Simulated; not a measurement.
# Formation energy and levels of the vacancy V_S in Rb2Ni3S4 (Fmmm)

Wanted: the transition levels of a vacancy in Rb2Ni3S4 (Fmmm), from a cell of 36 host atoms with 1 S taken out.

Calculated with an electronic-structure code; place-levels on PBEsol runs: charge-transition levels and formation energies with image-charge correction and potential alignment at the atomic sites.

### Step 1. The starting structure

The cell holds 35 atoms: 8 Rb, 12 Ni and 15 S. Cell: a = 11.438 Å, b = 11.438 Å, c = 7.399 Å, α = 101.5°, β = 101.5°, γ = 118.9°. It derives from Rb2Ni3S4 (space group Fmmm). Nearest the centre at fractional (0.468, 0.636, 0.209): Ni29 at 2.18 Å, Ni13 at 2.19 Å, Ni31 at 2.19 Å, S17 at 2.84 Å, S23 at 3.30 Å, S6 at 3.33 Å, S32 at 3.33 Å, Rb11 at 3.36 Å.

The host's dielectric constants go in as inputs: (8.51, 8.48, 4.74) for the electrons alone, (11.03, 10.99, 8.53) with the ions, computed on the host (DFPT, PBEsol).

The cell's shortest repeat is 7.4 Å.

### Step 2. What was run first

A transition level is the Fermi level at which two charge states cost the same, so each charge needs its own total energy, at its own relaxed structure.

The atoms start from small random displacements. Forces are taken at one point at (¼, ¼, ¼). The cell holds 1 electron more than the neutral one, with a uniform background that keeps it neutral on the whole. The electron count is odd, so at least one spin is unpaired; this run locks the moment at 1 μB.

One state's input; the others differ in charge, spin, start and seed, and in occupations where the table says so.

The input, qm1_M1.relax/input.yaml:

```yaml
crystal:
  lattice:
    - [5.80957723, 9.85277323, 0.0]
    - [5.80957723, -9.85277323, 0.0]
    - [-2.90478861, 0.0, -6.80468821]
  atoms:
    - { symbol: Rb, position: [0.17047469, 0.17047469, 0.68189876] }
    - { symbol: Rb, position: [0.32952531, 0.32952531, 0.31810124] }
    - { symbol: Ni, position: [0.0, 0.0, 0.0] }
    - { symbol: Ni, position: [0.25, 0.0, 0.0] }
    - { symbol: Ni, position: [0.0, 0.25, 0.0] }
    - { symbol: S, position: [0.13603327, 0.46833274, 0.20873202] }
    - { symbol: S, position: [0.03166726, 0.36396673, 0.79126798] }
    - { symbol: S, position: [0.46833274, 0.13603327, 0.20873202] }
    - { symbol: S, position: [0.36396673, 0.03166726, 0.79126798] }
    - { symbol: Rb, position: [0.17047469, 0.67047469, 0.68189876] }
    - { symbol: Rb, position: [0.32952531, 0.82952531, 0.31810124] }
    - { symbol: Ni, position: [0.0, 0.5, 0.0] }
    - { symbol: Ni, position: [0.25, 0.5, 0.0] }
    - { symbol: Ni, position: [0.0, 0.75, 0.0] }
    - { symbol: S, position: [0.13603327, 0.96833274, 0.20873202] }
    - { symbol: S, position: [0.03166726, 0.86396673, 0.79126798] }
    - { symbol: S, position: [0.36396673, 0.53166726, 0.79126798] }
    - { symbol: Rb, position: [0.67047469, 0.17047469, 0.68189876] }
    - { symbol: Rb, position: [0.82952531, 0.32952531, 0.31810124] }
    - { symbol: Ni, position: [0.5, 0.0, 0.0] }
    - { symbol: Ni, position: [0.75, 0.0, 0.0] }
    - { symbol: Ni, position: [0.5, 0.25, 0.0] }
    - { symbol: S, position: [0.63603327, 0.46833274, 0.20873202] }
    - { symbol: S, position: [0.53166726, 0.36396673, 0.79126798] }
    - { symbol: S, position: [0.96833274, 0.13603327, 0.20873202] }
    - { symbol: S, position: [0.86396673, 0.03166726, 0.79126798] }
    - { symbol: Rb, position: [0.67047469, 0.67047469, 0.68189876] }
    - { symbol: Rb, position: [0.82952531, 0.82952531, 0.31810124] }
    - { symbol: Ni, position: [0.5, 0.5, 0.0] }
    - { symbol: Ni, position: [0.75, 0.5, 0.0] }
    - { symbol: Ni, position: [0.5, 0.75, 0.0] }
    - { symbol: S, position: [0.63603327, 0.96833274, 0.20873202] }
    - { symbol: S, position: [0.53166726, 0.86396673, 0.79126798] }
    - { symbol: S, position: [0.96833274, 0.63603327, 0.20873202] }
    - { symbol: S, position: [0.86396673, 0.53166726, 0.79126798] }
  host:
    repeats: [2, 2, 1]
    atoms:
      - { symbol: Rb, position: [0.34094938, 0.34094938, 0.68189876] }
      - { symbol: Rb, position: [0.65905062, 0.65905062, 0.31810124] }
      # ... 7 more atoms of the perfect host
total_charge: -1
basis:
  ecutwfc: 420
  xc_grid: 2
hamiltonian:
  xc: pbesol
kpoints:
  mp_grid: { grid: [1, 1, 1], shift: [0.25, 0.25, 0.25] }
magnetization:
  spin_polarized: true
  initial_magnetization: 1
  spin_locking: { lock_magnetization: hard }
scf:
  occupations: { method: fixed }
  max_iter: 60
output:
  forces: true
  charged_corrections:
    epsilon: [8.51, 8.48, 4.74]
    static_epsilon: [11.03, 10.99, 8.53]
    defect_position: [0.468214, 0.635822, 0.208071]
relax:
  f_tol: 0.01
  max_steps: 80
  random_displacement: { seed: 4620 }
checkpoint:
  write: "../qm1_M1.relax.run"
  compress: false
  write_wavefunctions: true
  write_every: 100000
```

Run with:

```bash
> dft run input.yaml --threads 4 --pin off --max-ram 6594MiB --backend cpu --events-out ev --progress --plain --runs-dir out
```

Defect states can disperse in a cell of this size, so the energy is taken again at a 2×2×2 shifted mesh, on the relaxed structure.

The run of this state that the levels use, under PBEsol:

The input, qm1_M1.point/input.yaml:

```yaml
crystal:
  checkpoint: "../qm1_M1.relax.run"
  host: checkpoint
total_charge: -1
basis:
  ecutwfc: 420
  xc_grid: 2
hamiltonian:
  xc: pbesol
kpoints:
  mp_grid: { grid: [2, 2, 2], shift: [0.5, 0.5, 0.5] }
magnetization:
  spin_polarized: true
  initial_magnetization: 1
  spin_locking: { lock_magnetization: hard }
scf:
  occupations: { method: fermi_dirac, width: 0.01 }
  max_iter: 60
output:
  forces: true
  eigenvalues: true
  charged_corrections:
    epsilon: [8.51, 8.48, 4.74]
    static_epsilon: [11.03, 10.99, 8.53]
    defect_position: [0.468214, 0.635822, 0.208071]
  eigenstates: { localisation: true }
  populations: true
  efg: {}
checkpoint:
  read: "../qm1_M1.relax.run"
  write: "../qm1_M1.point.run"
  compress: false
  write_wavefunctions: false
  write_every: 100000
```

Relaxations under PBEsol at one point at (¼, ¼, ¼); times on 4 threads of Arm Neoverse V2, shared host:

```csv
charge,moment (μB),occupations,outcome,steps,largest displacement against the far atoms (Å),time
−1,1,fixed,converged,7,0.23,3.6 min
0,0,fixed,converged,6,0.20,67 s
+1,1,fixed,converged,6,0.19,3.7 min
+2,0,fixed,converged,7,0.18,96 s
```

Single points under PBEsol at a 2×2×2 shifted mesh; times on 4 threads of Arm Neoverse V2, shared host:

```csv
charge,moment (μB),occupations,outcome,time
−1,1,fermi-dirac,converged,2.8 min
0,0,fermi-dirac,converged,63 s
+1,1,fermi-dirac,converged,3.3 min
+2,0,fermi-dirac,converged,51 s
```

Distances (Å) from the ideal centre to the nearest atoms after relaxation with PBEsol:

```csv
charge,moment (μB),1.,2.,3.,4.,5.,6.
−1,1,Ni 2.16,Ni 2.31,Ni 2.31,S 2.89,S 3.13,S 3.15
0,0,Ni 2.20,Ni 2.25,Ni 2.26,S 2.90,S 3.12,S 3.14
+1,1,Ni 2.21,Ni 2.25,Ni 2.26,S 2.86,S 3.13,S 3.17
+2,0,Ni 2.21,Ni 2.25,Ni 2.25,S 2.83,S 3.14,S 3.19
```

### Step 3. place-levels, PBEsol

A charged cell interacts with its images and the background, and its potential has another zero than the host's. place-levels removes the first by a point-charge model, screened by the static dielectric constant since the ions have relaxed around the charge, and the second by comparing potentials at atoms far from the defect.

The host is a run of the defect-free crystal in the same cutoffs, grids and k-points, so that basis and sampling errors cancel in part in the differences. The host is run in a cell of 9 atoms on a matching mesh. Its band edges are searched through the zone by a band path, so the gap is smaller than, or equal to, that on the mesh. Chemical potentials are energies per atom of S (S12 rings, Pnnm, not the stable S8 form), run with the same functional and cutoff.

The input, levels.point.yaml:

```yaml
host:
  run: host.point.run
states: [qm1_M1.point.run, q0.point.run, qp1_M1.point.run, qp2.point.run]
geometry_from:
  qm1_M1.point.run: qm1_M1.relax.run
  q0.point.run: q0.relax.run
  qp1_M1.point.run: qp1_M1.relax.run
  qp2.point.run: qp2.relax.run
  host.point.run: host.relax.run
chemical_potentials:
  S:
    energy: -884.879081
    dataset: "<sha256 of the dataset>"
```

Run with:

```bash
> dft place-levels levels.point.yaml -- --threads 4 --pin off --max-ram 6594MiB
```

The log of the run:

```text
[... repeated set-up lines and file paths are left out, and long positions are rounded to six places ...]
(+2/+1) 0.000 eV above the valence edge (-0.318 eV without the band-filling correction), 0.715 eV under the conduction edge
(+1/0) 0.000 eV above the valence edge (-0.076 eV without the band-filling correction), 0.715 eV under the conduction edge
(0/-1) 0.744 eV above the valence edge (+0.862 eV without the band-filling correction), in the conduction band
formation energy of charge +2: +2.225 eV with the Fermi level at the valence edge
formation energy of charge +1: +2.225 eV with the Fermi level at the valence edge
formation energy of charge 0: +2.225 eV with the Fermi level at the valence edge
formation energy of charge -1: +2.969 eV with the Fermi level at the valence edge
  edges by pbesol, gap 0.715 eV; the host is sampled to repeats of 23.24 Å
  the defect's cells are sampled to repeats of 23.24 Å, like sampling
  charge +2: -108709.1102 eV with its correction of -0.319 eV, at epsilon [11.03, 10.99, 8.53], aligned at sites: -0.5955 eV, mean over 24 atomic sites at or beyond 3.70 Å from the host's site at [0.4683, 0.6360, 0.2087] by the defect at [0.4682, 0.6358, [...]
  states[3] (qp2.point.run): levels filled in part (TS 0.001 eV): its energy is of no whole electron's
  charge +1: -108701.8848 eV with its correction of -0.212 eV, at epsilon [11.03, 10.99, 8.53], aligned at sites: -0.4298 eV, mean over 24 atomic sites at or beyond 3.70 Å from the host's site at [0.4683, 0.6360, 0.2087] by the defect at [0.4682, 0.6358, [...]
  charge 0: +0.000 eV for its dipole among its images, +0.000 omitted
  charge -1: -108686.0122 eV with its correction of +0.377 eV, at epsilon [11.03, 10.99, 8.53], aligned at sites: -0.1590 eV, mean over 24 atomic sites at or beyond 3.70 Å from the host's site at [0.4683, 0.6360, 0.2087] by the defect at [0.4682, 0.6358, [...]
  states[0] (qm1_M1.point.run): levels filled in part (TS 0.002 eV): its energy is of no whole electron's
  of states[3] (qp2.point.run): how wide its charge is, is not read beside other atoms or cores, and a band state would take no correction. [...]
  of states[2] (qp1_M1.point.run): how wide its charge is, is not read beside other atoms or cores, and a band state would take no correction. [...]
  of states[1] (q0.point.run): its displacements don't fall off away from the defect: farther atoms stand 0.046 Å off the host's places. [...]
  of states[0] (qm1_M1.point.run): how wide its charge is, is not read beside other atoms or cores, and a band state would take no correction. [...]
```

Wall time 0.2 s (4 threads of Arm Neoverse V2, shared host).

Under PBEsol the gap is 0.71 eV, (+2/+1) 0.00 (with band filling), (+1/0) 0.00 (with band filling), (0/−1) 0.74 (outside the gap) (with band filling) eV.

Levels between the charges placed, in eV above the valence top:

```csv
,gap (eV),(+2/+1),(+1/0),(0/−1)
PBEsol,0.71,0.00,0.00,0.74
```

Corrections by state:

```csv
charge,moment (μB),image terms and alignment (eV),band filling (eV),ε used,"over the lowest of its charge, as the program ranks them, band filling apart (eV)"
+2,0.0,-0.319,-0.393,"principal values (8.53, 10.99, 11.03)",0.000
+1,1.0,-0.212,-0.076,"principal values (8.53, 10.99, 11.03)",0.000
0,0.0,0.000,-,-,0.000
−1,1.0,0.377,-0.118,"principal values (8.53, 10.99, 11.03)",0.000
```

From the program's caveats on the states, each cut to its opening words:

- charge +2, +1 (1 μB), −1 (1 μB): how wide its charge is, is not read beside other atoms or cores, and a band state would take no correction
- charge +2: a band-filling correction moves a carrier to the host's band edge, which changes its energy by -0.393 eV
- charge +2: the host's ions (past the first shell or, of a walk that freed a part, those that it held) aren't shown at rest: they stand up to 0.170 Å off their sites, 2.13 [...]
- charge +2: its displacements don't fall off away from the defect: farther atoms stand 0.047 Å off the host's places
- charge +1 (1 μB): a band-filling correction moves a carrier to the host's band edge, which changes its energy by -0.076 eV
- charge +1 (1 μB): its displacements don't fall off away from the defect: farther atoms stand 0.041 Å off the host's places
- charge 0: its displacements don't fall off away from the defect: farther atoms stand 0.046 Å off the host's places
- charge −1 (1 μB): a band-filling correction moves a carrier to the host's band edge, which changes its energy by -0.118 eV
- charge −1 (1 μB): its displacements don't fall off away from the defect: farther atoms stand 0.049 Å off the host's places

Formation energies (eV), elemental references (Δμ(S) = 0.00 eV):

```csv
charge,Fermi level at the valence top,at the conduction bottom
+2,2.22,3.65
+1,2.22,2.94
0,2.22,2.22
−1,2.97,2.25
```

### Step 4. The same at the relaxations' own k-points

The relaxations' own energies give the levels at their sampling, for comparison.

The input, levels.relax_mesh.yaml:

```yaml
host:
  run: host.relax.run
states: [qm1_M1.relax.run, q0.relax.run, qp1_M1.relax.run, qp2.relax.run]
chemical_potentials:
  S:
    energy: -884.879081
    dataset: "<sha256 of the dataset>"
```

Run with:

```bash
> dft place-levels levels.relax_mesh.yaml -- --threads 4 --pin off --max-ram 6594MiB
```

The log of the run:

```text
[...]
formation energy of charge +2: +2.223 eV with the Fermi level at the valence edge
formation energy of charge +1: +2.223 eV with the Fermi level at the valence edge
formation energy of charge 0: +2.223 eV with the Fermi level at the valence edge
formation energy of charge -1: +2.962 eV with the Fermi level at the valence edge
  edges by pbesol, gap 0.717 eV; the host is sampled to repeats of 14.80 Å
[... the lines on each state left out ...]
```

Elapsed: 0.1 s, on 4 threads.

Levels between neighbouring charges, in eV above the valence top:

```csv
,gap (eV),(+2/+1),(+1/0),(0/−1)
"one point at (¼, ¼, ¼)",0.72,0.00,0.00,0.74
a 2×2×2 shifted mesh,0.71,0.00,0.00,0.74
```

Going from one point at (¼, ¼, ¼) to a 2×2×2 shifted mesh moves formation energies against the elements by up to 0.01 eV; band-filling terms, which differ between samplings, are in these energies.

### Step 5. Levels against the band edges, r2SCAN

r2SCAN on the same structure is run to see how far the result rests on the functional, though not on the errors that semilocal functionals share; the sampling changes too, to one point at (¼, ¼, ¼), so differences hold both changes.

The input, qm1_M1.r2scan/input.yaml:

```yaml
crystal:
  checkpoint: "../qm1_M1.relax.run"
  host: checkpoint
total_charge: -1
basis:
  ecutwfc: 500
  xc_grid: 2
hamiltonian:
  xc: r2scan
kpoints:
  mp_grid: { grid: [1, 1, 1], shift: [0.25, 0.25, 0.25] }
magnetization:
  spin_polarized: true
  initial_magnetization: 1
  spin_locking: { lock_magnetization: hard }
scf:
  occupations: { method: fermi_dirac, width: 0.01 }
  max_iter: 60
output:
  forces: true
  eigenvalues: true
  charged_corrections:
    epsilon: [8.51, 8.48, 4.74]
    static_epsilon: [11.03, 10.99, 8.53]
    defect_position: [0.468214, 0.635822, 0.208071]
checkpoint:
  write: "../qm1_M1.r2scan.run"
  compress: false
  write_wavefunctions: false
  write_every: 100000
```

Run time: 2.1 min. Hardware: 4 threads; peak memory 2.9 GiB.

The input, levels.r2scan.yaml:

```yaml
host:
  run: host.r2scan.run
states: [qm1_M1.r2scan.run, q0.r2scan.run, qp1_M1.r2scan.run, qp2.r2scan.run]
geometry_from:
  qm1_M1.r2scan.run: qm1_M1.relax.run
  q0.r2scan.run: q0.relax.run
  qp1_M1.r2scan.run: qp1_M1.relax.run
  qp2.r2scan.run: qp2.relax.run
  host.r2scan.run: host.relax.run
```

Run with:

```bash
> dft place-levels levels.r2scan.yaml -- --threads 4 --pin off --max-ram 6594MiB
```

The log of the run:

```text
[...]
(+1/0) 0.032 eV beneath the valence edge (-0.036 eV without the band-filling correction), in the valence band; not on the lower envelope
(0/-1) 1.002 eV above the valence edge, 0.046 eV under the conduction edge
[...]
edges by r2scan, gap 1.047 eV; the host is sampled to repeats of 14.80 Å
[... the lines on each state left out ...]
```

Run time: 0.19 s. Hardware: 4 threads.

Under r2SCAN the gap is 1.05 eV, (+2/+1) 0.00 (with band filling), (+1/0) -0.03 (outside the gap) (with band filling), (0/−1) 1.00 eV.

### Step 6. Cost and result

Levels between neighbouring charges, in eV above each run's own valence top:

```csv
,gap (eV),(+2/+1),(+1/0),(0/−1),CPU time a state at this stage (restarts are quicker than cold starts)
"PBEsol, 2×2×2 shifted mesh",0.71,0.00,0.00,0.74,7.7 min
"r2SCAN on PBEsol structures, (¼, ¼, ¼)",1.05,0.00,-0.03,1.00,4.6 min
```

### Step 7. Outcome

- gap of the host: 0.71 eV (PBEsol)
- level (plus 2/plus 1): 0.00 eV above the valence top (-0.32 eV above the valence top without the band-filling term)
- level (plus 1/0): 0.00 eV above the valence top (-0.08 eV above the valence top without the band-filling term)
- level (0/minus 1): 0.74 eV above the valence top, past the conduction bottom (0.86 eV above the valence top without the band-filling term)
- lowest of the charges placed, just above the valence top (0.02 eV): 0
- lowest of the charges placed, just below the conduction bottom (0.02 eV): 0
- lowest formation energy at mid-gap of the charges run, elemental references: 2.22 eV

In words: Of the charges placed (−1, 0, +1 and +2), 0 is the lowest from 0.02 eV above the valence top to 0.02 eV below the conduction bottom, a gap of 0.71 eV. States placed: +2 at 0 μB; +1 at 1 μB; 0 at 0 μB; −1 at 1 μB. Other spin states or structures, where not listed, weren't placed. The program finds carriers beyond a band edge of the host and adds a band-filling term at charge −1 (-0.12 eV), +1 (-0.08 eV) and +2 (-0.39 eV); steps to such a charge show no bound level, and a defect level inside a band would be read the same way. Going from one point at (¼, ¼, ¼) to a 2×2×2 shifted mesh moves formation energies against the elements by up to 0.01 eV; band-filling terms, which differ between samplings, are in these energies. Limits: the images are only 7.4 Å apart; PBEsol makes the gap too small and tends to spread out bound carriers.

[Logs are printed without paths, hosts, clocks, repeated set-up lines and the standing remarks that a program may print on its own settings, such as how far it seeks lower states.]

[Hosts, paths, dates, database ids (printed as entryN), source tags and the programs' standing remarks are cut or masked in the printed files.]

[Where a table of states has a column of steps, it counts the stored structures, which are thinned; the runs took as many ionic steps or more.]

[A defect's name tells the site on which it was built; relaxed atoms can leave that site.]

[For some hosts the program warned that the k-mesh of the response run may be too coarse for force constants and the static dielectric constant; such warnings are not shown here.]
